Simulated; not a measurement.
# K_Zn (−1) in a 40-atom cell of KZnF3 (Pm-3m), part 3 of 3

Wanted: the geometry of K_Zn at charge −1 in KZnF3 (Pm-3m), and the states that it brings. We take a cell of 40 host atoms with 1 Zn taken out and 1 K put in.

Plane-wave PAW DFT, PBEsol; relaxation and single points of a defect supercell at fixed charge in a uniform background.

So far. Step 3 (Single point): Under PBEsol at the first k-point of a 2×2×2 shifted mesh, the highest filled state is spread over 11 of 40 atoms, and the lowest empty one, 5.01 eV above it, is spread over 29 of 40 atoms.

## 4. A twin run (continued)

Level of this step: plane-wave PAW DFT, PBEsol; relaxation of a defect supercell at fixed charge, one choice changed.

The steps of the relaxation:

```
step  energy less that of the first step (eV)  largest force component (eV/Å)
   1                                   0.0000                          4.9652
   2                                  -2.4083                          1.3967
   3                                  -3.0388                          0.2030
   4                                  -3.0503                          0.5347
   5                                  -3.1138                          0.0406
   6                                  -3.1149                          0.0050
```

Forces are held to the 48 operations that the run works with; a distortion that breaks them can't arise in this run.

The atoms that moved most (Å):

```
atom      dx      dy      dz  length
 F24   0.000  -0.203   0.000   0.203
  F3   0.203   0.000   0.000   0.203
 F25   0.000   0.000  -0.203   0.203
 F30   0.000   0.000   0.203   0.203
 F34   0.000   0.203   0.000   0.203
 F23  -0.203   0.000   0.000   0.203
 F14   0.000   0.044   0.000   0.044
 F10   0.000   0.000   0.044   0.044
```

The relaxed structure:

```xyz
40
Lattice="8.1038 0.0000 0.0000 0.0000 8.1038 0.0000 0.0000 0.0000 8.1038" Properties=species:S:1:pos:R:3 pbc="T T T"
K    -0.0049    0.0049    0.0049
Zn    2.0260    2.0260    2.0260
F     0.2032    2.0260    2.0260
F     2.0260   -0.0439    2.0260
F     2.0260    2.0260   -0.0439
K    -0.0049    0.0049    4.0470
Zn    2.0260    2.0260    6.0779
F     0.0439    2.0260    6.0779
F     2.0260   -0.0186    6.0779
F     2.0260    2.0260    4.0958
K    -0.0049    4.0470    0.0049
Zn    2.0260    6.0779    2.0260
F     0.0439    6.0779    2.0260
F     2.0260    4.0958    2.0260
F     2.0260    6.0779   -0.0186
K    -0.0049    4.0470    4.0470
Zn    2.0260    6.0779    6.0779
F     0.0186    6.0779    6.0779
F     2.0260    4.0705    6.0779
F     2.0260    6.0779    4.0705
K     4.0568    0.0049    0.0049
K     6.0779    2.0260    2.0260
F     3.8487    2.0260    2.0260
F     6.0779   -0.2032    2.0260
F     6.0779    2.0260   -0.2032
K     4.0568    0.0049    4.0470
Zn    6.0779    2.0260    6.0779
F     4.0080    2.0260    6.0779
F     6.0779   -0.0439    6.0779
F     6.0779    2.0260    4.2552
K     4.0568    4.0470    0.0049
Zn    6.0779    6.0779    2.0260
F     4.0080    6.0779    2.0260
F     6.0779    4.2552    2.0260
F     6.0779    6.0779   -0.0439
K     4.0568    4.0470    4.0470
Zn    6.0779    6.0779    6.0779
F     4.0333    6.0779    6.0779
F     6.0779    4.0958    6.0779
F     6.0779    6.0779    4.0958
```

With the change (symmetric start) the relaxation ends 0.544 eV above the first.

The relaxation ends 78 meV an atom lower, with a largest force component of 0.0050 eV/Å.

## 5. A variation

The first relaxation is repeated from another random start, with a change in its input.

File qm1.try1/input.yaml:

```yaml
crystal:
  lattice:
    - [4.05191449, 0.0, 0.0]
    - [0.0, 4.05191449, 0.0]
    - [0.0, 0.0, 4.05191449]
  atoms:
    - { symbol: K, position: [0.0, 0.0, 0.0] }
    - { symbol: Zn, position: [0.5, 0.5, 0.5] }
    - { symbol: F, position: [0.0, 0.5, 0.5] }
    - { symbol: F, position: [0.5, 0.0, 0.5] }
    - { symbol: F, position: [0.5, 0.5, 0.0] }
  supercell: [2, 2, 2]
  defects: [{ substitution: { at: 21, symbol: K } }]
total_charge: -1
basis:
  ecutwfc: 420
  xc_grid: 2
hamiltonian:
  xc: pbesol
kpoints:
  mp_grid: { grid: [1, 1, 1] }
scf:
  occupations: { method: gaussian, width: 0.2 }
  max_iter: 60
output:
  forces: true
  charged_corrections:
    epsilon: 2.43
    static_epsilon: 9.94
    defect_position: [0.75, 0.25, 0.25]
relax:
  f_tol: 0.02
  max_steps: 40
  random_displacement: { amplitude: 0.05, seed: 2918 }
```

Launch:

```bash
dft run input.yaml --threads 2 --pin off --max-ram 3768MiB --backend cpu --events-out ev --progress --plain --runs-dir out
```

Numbers of over 12 decimals in the logs are rounded to 6 here.

What it wrote:

```text
[...]
Crystal: 40 atoms, lattice volume = 532.195 Å³
Basis set: ecut = 420 eV, 10395 PW (Γ), exchange–correlation on 120×120×120 points (8 copies of the dense FFT grid, shifted against one another)
Bands: 207, of which v1, the nominal top of the filled ones, is band 167 counted from 1 (166 counted from 0)
Symmetry: 1 space group operations
k-points: 1
[...]
SCF iter   1: F=—  HF=-55846.743865 eV  |F-HF|=—  |Δ(HF+E_count)|=         —  Δρ=2.30e-2  dr2=1.72e0  ethr=1.77e-3  ⟨swp⟩=9.0  Hψ=1030  notcnv=0  defer=8
[...]
SCF iter   8: F=-55846.179956 eV  HF=-55846.179958 eV  |F-HF|=1.98e-6  |Δ(HF+E_count)|=   6.38e-7  Δρ=3.03e-5  dr2=3.40e-6  ethr=2.99e-9  ⟨swp⟩=4.0  Hψ=586  notcnv=0
SCF 1 converged in 8 iterations: F = -55846.179956 eV  dr2 = 3.40e-6
[...]
relax step   1: F+E_penalty+E_count = -55846.17995594 eV  Δ(F+E_penalty+E_count) = +0.000e0 eV  max|allowed force component| = 6.049e0 eV/Å  Δτ_max = 0.0000 Å  (8 SCF iters, dr2 threshold 1.00e-5 eV, accepted)
[...]
relax step   2: F+E_penalty+E_count = -55848.84956558 eV  Δ(F+E_penalty+E_count) = -2.670e0 eV  max|allowed force component| = 1.877e0 eV/Å  Δτ_max = 0.1951 Å  (7 SCF iters, dr2 threshold 1.00e-4 eV, accepted)
[...]
relax step   5: F+E_penalty+E_count = -55849.90664996 eV  Δ(F+E_penalty+E_count) = -2.698e-1 eV  max|allowed force component| = 1.595e-1 eV/Å  Δτ_max = 0.2000 Å  (8 SCF iters, dr2 threshold 2.90e-6 eV, accepted)
[...]
F+E_penalty+E_count = -55850.05428767 eV   max|allowed force component| = 9.074e-3 eV/Å
  atoms:
    - { symbol: K, position: [-0.006675, 0.006188, 0.004854] }
    - { symbol: Zn, position: [0.249568, 0.250345, 0.248999] }
    - { symbol: F, position: [0.029217, 0.204377, 0.292651] }
    - { symbol: F, position: [0.289001, -0.005493, 0.246879] }
    - { symbol: F, position: [0.208910, 0.246557, -0.006902] }
    - { symbol: K, position: [-0.000267, -0.009373, 0.513094] }
    - { symbol: Zn, position: [0.249565, 0.250351, 0.749025] }
    - { symbol: F, position: [0.005381, 0.246911, 0.708108] }
    - { symbol: F, position: [0.249070, -0.001868, 0.746263] }
    - { symbol: F, position: [0.290140, 0.254168, 0.504969] }
    - { symbol: K, position: [0.009341, 0.514560, -0.000978] }
    - { symbol: Zn, position: [0.249560, 0.750341, 0.248998] }
    - { symbol: F, position: [0.005366, 0.789760, 0.246192] }
    - { symbol: F, position: [0.210058, 0.506170, 0.251155] }
[...]
- { symbol: K, position: [0.014229, 0.499574, 0.508116] }
    - { symbol: Zn, position: [0.249571, 0.750341, 0.748997] }
[...]
- { symbol: K, position: [0.484922, 0.001148, -0.010056] }
    - { symbol: K, position: [0.749568, 0.250326, 0.249020] }
[...]
- { symbol: K, position: [0.489733, -0.013883, 0.498960] }
    - { symbol: Zn, position: [0.749569, 0.250346, 0.749005] }
[...]
- { symbol: K, position: [0.499446, 0.509961, -0.014940] }
    - { symbol: Zn, position: [0.749550, 0.750351, 0.249048] }
[...]
- { symbol: F, position: [0.752542, 0.709751, -0.006851] }
    - { symbol: K, position: [0.505770, 0.494484, 0.493047] }
    - { symbol: Zn, position: [0.749596, 0.750354, 0.749021] }
    - { symbol: F, position: [0.497396, 0.751705, 0.747931] }
    - { symbol: F, position: [0.747174, 0.506274, 0.708903] }
    - { symbol: F, position: [0.746540, 0.790994, 0.504906] }
[key lines of the parts left out:]
SCF converged after 7 iterations
Free energy (F): -55850.054288 eV
Fermi energy:    6.303947 eV
```

It took 1.7 min on 2 threads of Arm Neoverse N1, shared host; peak memory 0.66 GiB; 3.3 min of CPU time.

What was changed: wide smearing. The energy stays within 0.1 meV, so this change doesn't matter here.

From the caveats of place-levels on the PBEsol run of this state at a 2×2×2 shifted mesh, each cut to its opening words:

- charge −1: how wide its charge is, is not read beside other atoms or cores, and a band state would take no correction
- charge −1: its alignment with the host at atomic sites is doubtful: the mean over the far sites moves by +0.2577 eV from their farther parts to their nearer, more than [...]

## 6. Results

```yaml
charge: −1
total_moment: none, the run has no spin polarisation
energy_gained_in_the_first_finished_relaxation_of_this_state_as_set_up: 4.73 eV, from the randomly displaced start
largest_displacement_from_the_ideal_sites: 0.57 Å
neighbours_of_k22: F 2.32, F 2.32, F 2.32, F 2.32, F 2.33, F 2.33 Å
correction_by_place_levels_image_charge_and_alignment_pbesol: 0.12 eV
move_of_k22_off_its_site: 0.00 Å
highest_filled_state_at_the_first_k_point: spread over 11 of 40 atoms
lowest_empty_state_at_the_first_k_point: 5.01 eV above it, spread over 29 of 40 atoms
```

What this shows: At charge −1 the cell relaxes by 4.73 eV from its start (a figure that depends in part on that start) in its first finished relaxation; after the last one (PBEsol) atoms stand up to 0.57 Å from the ideal sites; at the first k-point the highest filled state is spread over 11 of 40 atoms and the lowest empty one lies 5.01 eV above it. place-levels (PBEsol) holds charge −1 at 0 μB, and puts (0/−1) at 0.03 eV above the valence top, with a gap of 3.71 eV. The energy fell by 4.730 eV from the randomly displaced start; against the sites as typed, F23 ends farthest off, by 0.57 Å, once the mean shift is taken out. With the change (symmetric start) the relaxation ends 0.544 eV above the first. What this leaves open: the images are only 8.1 Å apart; PBEsol makes the gap too small and tends to spread out bound carriers.

[Logs are printed without paths, hosts, clocks, repeated set-up lines and the standing remarks that a program may print on its own settings, such as how far it seeks lower states.]

[Hosts, paths, dates, database ids (printed as entryN), source tags and the programs' standing remarks are cut or masked in the printed files.]

[A defect's name tells the site on which it was built; relaxed atoms can leave that site.]

[For some hosts the program warned that the k-mesh of the response run may be too coarse for force constants and the static dielectric constant; such warnings are not shown here.]
